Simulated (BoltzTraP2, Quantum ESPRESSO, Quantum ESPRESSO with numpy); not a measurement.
# InP: hole mobility, acoustic against temperature, fitted and tested on a withheld row

The database entry behind the starting cell differs from later determinations by our own check (0.1 to 0.3 % short, probably kX units), so it need not match the best structure at ambient conditions.

System: InP, 1 In and 1 P in the cell, space group F-43m. Cell as run: a = 4.144, b = 4.144, c = 4.144 Å, angles 60.0, 60.0, 60.0°, 2 atoms. From the study “InP: polar coupling, polarons and model mobilities”.

Method: DFT PBEsol, scalar-relativistic, plane waves, PseudoDojo norm-conserving pseudopotentials (Quantum ESPRESSO 7.5). Settings shared by all rows: cutoff 70 Ry, fixed occupations. The relaxation-time mobilities include in-scattering, computed again from the inputs after a first pass without it. The continuum model cannot tell whether a carrier traps itself on a few atoms, as holes do in many halides and oxides. Two models stand side by side: the polaron model dresses the carrier and counts polar modes alone, while the relaxation-time model keeps the bare mass and adds acoustic and impurity scattering, so their mobilities need not agree. Hellwarth's formula also reads low where kT is well under the phonon energy, by about 3kT/2ħω. These are closed-form models on parabolic, isotropic bands, good for trends.

Models at n = N_ionised = 1e16 cm^-3; no intervalley or optical deformation scattering.

The table, with one value held back:

```
temperature (K)  hole mobility, acoustic (cm²/Vs)
            100                              3740
            150                              2030
            200                              1320
            300                               719
            400                               467
            500                                 ?
            700                               202
```

**Question.** What hole mobility, acoustic should the row at temperature = 500 K hold? Fit a suitable law to the other rows.

**Law.** Phonon-limited mobilities often follow a power of the temperature over a limited range, a straight line of ln μ against ln T. Only rows from 200 K up are used. In symbols, ln μ = c0 + c1 ln T, with hole mobility, acoustic in cm²/Vs.

**Fit.** Least squares on 4 rows: the means are 5.88617 for ln T and 6.30447 for ln μ; the sums about the means are Sxx = 0.832076 and Sxy = -1.24678. So c1 = Sxy/Sxx = -1.4984 and c0 = 6.30447 − c1 × 5.88617 = 15.124.

```
temperature (K)    ln T    ln μ  computed     fit  computed − fit
            200  5.2983  7.1854      1320  1319.5             0.5
            300  5.7038  6.5779       719   718.7             0.3
            400  5.9915  6.1463       467   467.0             0.0
            700  6.5511  5.3083       202   201.9             0.1
```

The exponent is c1 = -1.5, so μ goes as T^-1.5 over this range. This recovers the T^(−3/2) law that the deformation-potential formula has built in.

**Prediction.** At temperature = 500 K, ln T = 6.2146, the fit gives ln μ = 5.8120, so the law predicts 334.3 cm²/Vs. The computed value is 334 cm²/Vs, within one unit of its last digit of the prediction. The row lies between fitted rows, so this is an interpolation.

Wall times in the study that this comes from, which may hold more runs than are used here (PBEsol, InP, 2 atoms), on shared hosts:

| program | run | k-mesh | cutoff | dense mesh | hardware | runs | wall time |
| --- | --- | --- | --- | --- | --- | --- | --- |
| Quantum ESPRESSO's pw.x | SCF | 6×6×6 | 70 Ry | – | 8 MPI ranks of Arm Neoverse V2 | 5 | 2.2 to 4.3 s each |
| Quantum ESPRESSO's pw.x | SCF | 8×8×8 | 70 Ry | – | 8 MPI ranks of Arm Neoverse V2 | 1 | 4.5 s |
| Quantum ESPRESSO's pw.x | states at fixed density | 20×20×20 | 70 Ry | 20×20×20 | 8 MPI ranks of Arm Neoverse V2 | 1 | 25 s |
| Quantum ESPRESSO's pw.x | bands at fixed density | – | 70 Ry | – | 8 MPI ranks of Arm Neoverse V2 | 7 | 1.4 to 21 s each |
| BoltzTraP2 | BoltzTraP2 interpolation and integration | – | – | 20×20×20 | 8 threads of Arm Neoverse V2 | 1 | 4 s |
| Quantum ESPRESSO's pw.x | relaxation of atoms | 6×6×6 | 70 Ry | – | 8 MPI ranks of Arm Neoverse V2 | 2 | 12 s each |
| Quantum ESPRESSO's ph.x | phonons by linear response | 8×8×8 | 70 Ry | – | 8 MPI ranks of Arm Neoverse V2 | 1 | 75 s |
| Quantum ESPRESSO's dynmat.x | zone-centre modes, IR and Raman | 8×8×8 | 70 Ry | – | 1 thread of Arm Neoverse V2 | 2 | 0.45 s each |

Each time is that of one step. Some steps read the files of earlier runs, which need not all be listed here.

[Launcher and loader lines and one remark on files are left out of these logs.]

[Logs are printed without paths, hosts, clocks, repeated set-up lines and the standing remarks that a program may print on its own settings, such as how far it seeks lower states.]

[Hosts, paths, dates, database ids (printed as entryN), source tags and the programs' standing remarks are cut or masked in the printed files.]
